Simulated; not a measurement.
# GaN (F-43m): Al_Ga, q = 0, part 2 of 2

One charge state (0) of a substitutional impurity in GaN (F-43m), run in a cell of 54 host atoms with 1 Ga taken out and 1 Al put in.

Plane-wave PAW DFT, r2SCAN; relaxation and single points of a defect supercell.

So far: The structure; Relaxing the atoms, r2SCAN.

### 3. Levels and charges at this geometry

Level of this step: plane-wave PAW DFT, r2SCAN; single point of a neutral defect supercell on the structure relaxed with r2SCAN; PAW set soft_1.

This run also reports how far each state near the gap is spread.

Contents of q0.point/input.yaml:

```yaml
crystal:
  checkpoint: "../q0.relax.run"
  host: checkpoint
basis:
  ecutwfc: 500
  xc_grid: 2
hamiltonian:
  xc: r2scan
  pseudopotentials: { kind: paw, paw: { folder: soft_1 } }
kpoints:
  mp_grid: { grid: [2, 2, 2], shift: [0.5, 0.5, 0.5] }
scf:
  occupations: { method: fixed }
  max_iter: 80
output:
  forces: true
  eigenvalues: true
  charged_corrections:
    epsilon: 6.0
    static_epsilon: 10.56
    defect_position: [0.333333, 0.666667, 0.666667]
  eigenstates: { localisation: true }
  populations: true
  band_densities: [{ bands: [v1, v1] }, { bands: [c1, c1] }]
  write_density: true
  write_potential: true
  volumetric_format: npy
checkpoint:
  read: "../q0.relax.run"
  write: "../q0.point.run"
  compress: false
  write_wavefunctions: false
  write_every: 100000
```

On the command line:

```console
$ dft run input.yaml --threads 4 --pin off --max-ram 7536MiB --backend cpu --events-out ev --progress --plain --runs-dir out
```

Numbers of over 12 decimals in the logs are rounded to 6 here.

Output:

```text
[...]
crystal.checkpoint: the structure is that of <dir>, a `relax` run, at its step 4: its result, under r2scan at a charge of 0 e; 54 atoms read, 0 with a starting moment; crystal.structure_sha256 for this input is
[...]
Crystal: 54 atoms, lattice volume = 614.353 Å³
Basis set: ecut = 500 eV, 15593 PW (Γ), exchange–correlation on 144×144×144 points (8 copies of the dense FFT grid, shifted against one another)
Bands: 292, of which v1, the nominal top of the filled ones, is band 238 counted from 1 (237 counted from 0)
Symmetry: 1 space group operations
[...]
k-points: 4 of 8 (time reversal used)
[...]
SCF iter   1: F=—  HF=-109514.199931 eV  |F-HF|=—  |Δ(HF+E_count)|=         —  Δρ=1.07e-6  dr2=7.46e-9  dr2_τ=8.47e-10  ethr=4.96e-12  ⟨swp⟩=3.0  Hψ=2875  notcnv=0
[...]
SCF iter   2: F=-109514.199931 eV  HF=-109514.199931 eV  |F-HF|=9.17e-10  |Δ(HF+E_count)|=   1.62e-9  Δρ=6.97e-7  dr2=3.46e-9  dr2_τ=5.45e-11  ethr=1.57e-12  ⟨swp⟩=5.0  Hψ=4992  notcnv=0
SCF 1 converged in 2 iterations: F = -109514.199931 eV  dr2 = 3.46e-9
[...]
SCF converged after 2 iterations
Free energy (F): -109514.199931 eV
[...]
Internal energy: -109514.199931 eV  (E = F + TS)
E sigma→0 (E₀):  -109514.199931 eV
Fermi energy:    9.237301 eV
[...]
--- Forces (eV/Å), atoms counted from 1 ---
  atom   1  Ga    -0.00686352     0.00158358    -0.00237870
  atom   2  N      0.00375683     0.00229295     0.00531469
  [... 10 atoms left out ...]
  atom  13  Ga    -0.00293331     0.00110015    -0.00199939
  [... 4 atoms left out ...]
  atom  18  N      0.00770449    -0.00435115    -0.00115445
  [... 6 atoms left out ...]
  atom  25  Ga     0.00502923    -0.00235043    -0.00409907
  [... 3 atoms left out ...]
  atom  29  Ga     0.00149333    -0.00405964    -0.00120738
  atom  30  N      0.00344127     0.00104247    -0.00259969
  atom  31  Ga    -0.00695764     0.00353270     0.00683780
  [... 2 atoms left out ...]
  atom  34  N     -0.00654794    -0.00746885     0.01138070
  atom  35  Al    -0.00928307     0.00283227    -0.00767133
  atom  36  N      0.00460070     0.00264942     0.00935051
  [... 10 atoms left out ...]
  atom  47  Ga     0.00374674    -0.00006850    -0.00900624
  [... 7 atoms left out ...]
  max |Σ_I F_I| component: 2.12e-3 eV/Å
--- Band table (eV) ---
[...]
[... further k-points left out ...]
--- Löwdin populations: 54 sites ---
  site symbol       q [e]
     0     Ga     12.1653
     1      N      5.8059
  [... 10 atoms left out ...]
    12     Ga     12.1678
  [... 4 atoms left out ...]
    17      N      5.8640
  [... 6 atoms left out ...]
    24     Ga     12.1679
  [... 3 atoms left out ...]
    28     Ga     12.1678
    29      N      5.8639
    30     Ga     12.1678
  [... 2 atoms left out ...]
    33      N      5.8640
    34     Al      1.8663
    35      N      5.8642
  [... 10 atoms left out ...]
    46     Ga     12.1678
  [... 7 atoms left out ...]
  spilling = 0.001737 (of n_electrons = 476.000000)
--- Band densities, each state counted as filled ---
  window                                       electrons  max residual (eV)  cut levels
  bands: [v1, v1]                               2.000000             1.1e-9           1
  bands: [c1, c1]                               2.000000             8.7e-6           0
```

Elapsed: 62 s, on 4 threads of Arm Neoverse V1, shared host; peak memory 4.2 GiB.

States next to the filling edge at the first k-point, on the run's own zero (eigenstates.tsv). The participation number counts the atoms that a state is spread over, of 54; bands count from 0.

| spin | band | energy (eV) | occupation | participation | largest share on | share |
| --- | --- | --- | --- | --- | --- | --- |
| both | 232 | 8.531 | 2.00 | 31.7 | N10 | 0.07 |
| both | 233 | 8.562 | 2.00 | 32.3 | N6 | 0.05 |
| both | 234 | 8.786 | 2.00 | 36.3 | N20 | 0.04 |
| both | 235 | 8.786 | 2.00 | 36.3 | N50 | 0.04 |
| both | 236 | 9.237 | 2.00 | 35.1 | N44 | 0.04 |
| both | 237 | 9.237 | 2.00 | 35.1 | N2 | 0.04 |
| both | 238 | 12.182 | 0.00 | 53.3 | N2 | 0.02 |
| both | 239 | 13.944 | 0.00 | 51.7 | Ga41 | 0.03 |
| both | 240 | 13.944 | 0.00 | 52.1 | N32 | 0.03 |
| both | 241 | 13.945 | 0.00 | 50.8 | Ga19 | 0.03 |
| both | 242 | 13.976 | 0.00 | 51.7 | Ga37 | 0.03 |

Under r2SCAN at the first k-point of a 2×2×2 shifted mesh, the highest filled state is spread over 35 of 54 atoms, and the lowest empty one, 2.94 eV above it, is spread over 53 of 54 atoms.

Valence electrons by atom (Löwdin), nearest atoms first, with the excess over far atoms of the same element, which can also hold differences between inequivalent host sites (the log counts sites from 0):

| atom | distance from the centre (Å) | electrons | excess |
| --- | --- | --- | --- |
| Al35 | 0.01 | 1.866 | - |
| N30 | 1.90 | 5.864 | 0.059 |
| N36 | 1.90 | 5.864 | 0.059 |
| N18 | 1.90 | 5.864 | 0.059 |
| N34 | 1.90 | 5.864 | 0.059 |
| Ga25 | 3.17 | 12.168 | 0.003 |
| Ga13 | 3.17 | 12.168 | 0.003 |
| Ga31 | 3.17 | 12.168 | 0.002 |

Smooth density of the highest filled band in the ac plane at fractional y = 0.667, through the centre, with atoms of Ga and Al within 0.45 Å of it.

Values in units of 1e-2 Å⁻³, 13 rows by 16 columns, each cell a mean:
```
0.6 0.1 0.0 0.1 0.0 0.5 0.2 0.0 0.1 0.0 0.3 0.5 0.1 0.0 0.0 0.1
0.3 0.4 0.2 0.0 0.0 0.2 0.4 0.2 0.0 0.0 0.1 0.5 0.4 0.1 0.0 0.0
0.2 1.0 1.0 0.2 0.0 0.2 0.8 1.1 0.3 0.0 0.0 0.5 1.5 0.7 0.1 0.0
0.2 0.1 0.6 0.4 0.1 0.0 0.1 0.7 0.6 0.1 0.5 0.1 0.4 0.8 0.2 0.4
1.0 0.1 0.0 0.1 0.0 0.0 0.0 0.1 0.2 0.1 0.7 0.6 0.0 0.1 0.1 0.3
0.2 0.3 0.1 0.0 0.0 0.2 0.3 0.1 0.0 0.0 0.1 0.3 0.2 0.0 0.0 0.1
0.4 1.3 0.8 0.1 0.0 0.1 0.7 0.9 0.2 0.0 0.1 0.7 1.4 0.5 0.1 0.0
0.1 0.6 1.4 0.5 0.1 0.1 0.2 1.0 0.7 0.1 0.1 0.1 0.9 1.1 0.3 0.2
1.1 0.1 0.2 0.3 0.2 1.2 0.2 0.1 0.2 0.1 1.0 0.5 0.1 0.3 0.2 0.6
0.2 0.1 0.0 0.0 0.0 0.1 0.2 0.0 0.0 0.0 0.1 0.2 0.1 0.0 0.0 0.0
0.4 1.0 0.4 0.1 0.0 0.2 0.8 0.6 0.1 0.0 0.1 0.6 0.9 0.2 0.0 0.1
0.1 1.0 1.5 0.4 0.1 0.1 0.6 1.5 0.7 0.1 0.0 0.3 1.4 1.1 0.2 0.0
0.6 0.1 0.5 0.4 0.2 0.9 0.1 0.3 0.5 0.2 1.0 0.2 0.2 0.5 0.2 0.5
```
Columns run along a (9.5 Å), rows up along c (9.5 Å). Atoms in or near the plane, at fractional coordinates: Ga at (0.00, 0.00), Ga at (0.00, 0.33), Ga at (0.00, 0.67), Ga at (0.33, 0.00), Ga at (0.33, 0.33), Al at (0.33, 0.67), Ga at (0.67, 0.00), Ga at (0.67, 0.33), Ga at (0.67, 0.67).

Smooth density of the lowest empty band in the ac plane at fractional y = 0.667, through the centre, with atoms of Ga and Al within 0.45 Å of it.

Ten even steps from '_' (-1.32 × 1e-2 Å⁻³) to '@' (0.85 × 1e-2 Å⁻³), each cell a mean:
```
--++%%##****####**--++%%####**####**--++%%##########**
########################%%################%%##########
********##########********##########********##########
****##******####******##****######******##****######**
****%%%%##****##****##%%%%****######**##@@@@##**######
****##@@%%************##@@%%****%%%%##**%%@@%%**##%%%%
##******##**************####****##**####**####****##**
__**##**************************##::__**##********##::
--++%%####********************####**--++%%%%######%%##
################********##################%%%%########
********########**********##########******############
****##******####******##****######******##****########
**##%%@@##**######**##%%%%##**######**##@@@@****##%%##
##**##@@%%****##%%##**##@@%%**##%%%%##**##@@%%**##%%%%
##****####****##**##******##****##**##****####****##**
__**##********##::__**##********##::__**##********##::
--++%%########%%##--++%%####**####**--++%%%%########**
######%%################%%##############%%%%%%########
******############********##########******############
****##****########****##****########****##****########
**##%%%%****##%%##**##@@@@##**##%%##**##@@@@##**##%%##
##**##@@%%**##%%%%##**%%@@%%**##%%%%##**%%@@%%**##%%%%
####**####****##**####**####****##**####**####****##**
__**##********##::__**##********##::__**##********##::
```
Columns run along a (9.5 Å), rows up along c (9.5 Å). Atoms in or near the plane, at fractional coordinates: Ga at (0.00, 0.00), Ga at (0.00, 0.33), Ga at (0.00, 0.67), Ga at (0.33, 0.00), Ga at (0.33, 0.33), Al at (0.33, 0.67), Ga at (0.67, 0.00), Ga at (0.67, 0.33), Ga at (0.67, 0.67).

Valence density in the ac plane at fractional y = 0.667, through the centre, with atoms of Ga and Al within 0.45 Å of it. It is the smooth field of the valence electrons, not physical close to the nuclei.

Ten steps, logarithmic in the rise over the least value, from '_' (0 e/Å³) to '@' (35 e/Å³), each cell a mean:
```
@@##--..______::**@@##--..______::**@@##--..______::**
--==::..________..--==::..________..--==::..________..
........__________........__________........__________
....::....________..::::....________..::::....________
..::::::::..______..::::::::..______..::::::::..______
....::--::::..____..::::--::....::::..::::--::....::::
++::::::::::..______..::::::::::==**++::::::::::::==**
@@**::........________..........++@@@@**::........==@@
@@##--..________________________::**@@##--..______::**
--==::..__________________________..--==::..________..
........__________........__________........__________
..::::....________..::::::..________..::::....________
..::::::::..______..::----::..______..::::::::..______
..::::--::....::::..::::--::....::::..::::--::....::::
++::::::::::::==**++::::::::..::==**++::::::::::::==**
@@**::........++@@@@**::........++@@@@**::........++@@
@@##--..______::**@@##--..______::**@@##--..______::**
--==::..________..--==::..________..--==::..________..
........__________........__________........__________
..::::....________..::::....________..::::....________
..::::::::..______..::::::::..______..::::::::..______
..::::--::....::::..::::--::....::::..::::--::....::::
++::::::::::::==**++::::::::::::==**++::::::::::::==**
@@**::........++@@@@**::........++@@@@**::........++@@
```
Columns run along a (9.5 Å), rows up along c (9.5 Å). Atoms in or near the plane, at fractional coordinates: Ga at (0.00, 0.00), Ga at (0.00, 0.33), Ga at (0.00, 0.67), Ga at (0.33, 0.00), Ga at (0.33, 0.33), Al at (0.33, 0.67), Ga at (0.67, 0.00), Ga at (0.67, 0.33), Ga at (0.67, 0.67).

### 4. Outcome

| Item | Value |
| --- | --- |
| charge | 0 |
| total moment | none, the run has no spin polarisation |
| energy gained in the first finished relaxation of this state as set up | 1.44 eV, from the randomly displaced start |
| largest displacement from the ideal sites | 0.05 Å |
| neighbours of Al35 | N 1.90, N 1.90, N 1.90, N 1.90, Ga 3.17, Ga 3.17, Ga 3.17, Ga 3.17, Ga 3.17, Ga 3.17, Ga 3.17, Ga 3.17, Ga 3.17, Ga 3.17 Å |
| move of Al35 off its site | 0.00 Å |
| highest filled state at the first k-point | spread over 35 of 54 atoms |
| lowest empty state at the first k-point | 2.94 eV above it, spread over 53 of 54 atoms |

What this shows: At charge 0 the cell relaxes by 1.44 eV from its start (a figure that depends in part on that start) in its first finished relaxation; after the last one (r2SCAN) atoms stand up to 0.05 Å from the ideal sites; at the first k-point the highest filled state is spread over 35 of 54 atoms and the lowest empty one lies 2.94 eV above it. place-levels (r2SCAN) holds charge 0 at 0 μB, and puts (+1/0) at -0.01 eV (with band filling) and (0/−1) at 2.19 eV (with band filling) above the valence top, with a gap of 2.17 eV. The energy fell by 1.442 eV from the randomly displaced start; against the sites as typed, N34 ends farthest off, by 0.05 Å, once the mean shift is taken out. Keep in mind: r2SCAN makes the gap too small and tends to spread out bound carriers.

[Logs are printed without paths, hosts, clocks, repeated set-up lines and the standing remarks that a program may print on its own settings, such as how far it seeks lower states.]

[Hosts, paths, dates, database ids (printed as entryN), source tags and the programs' standing remarks are cut or masked in the printed files.]

[A defect's name tells the site on which it was built; relaxed atoms can leave that site.]

[For some hosts the program warned that the k-mesh of the response run may be too coarse for force constants and the static dielectric constant; such warnings are not shown here.]
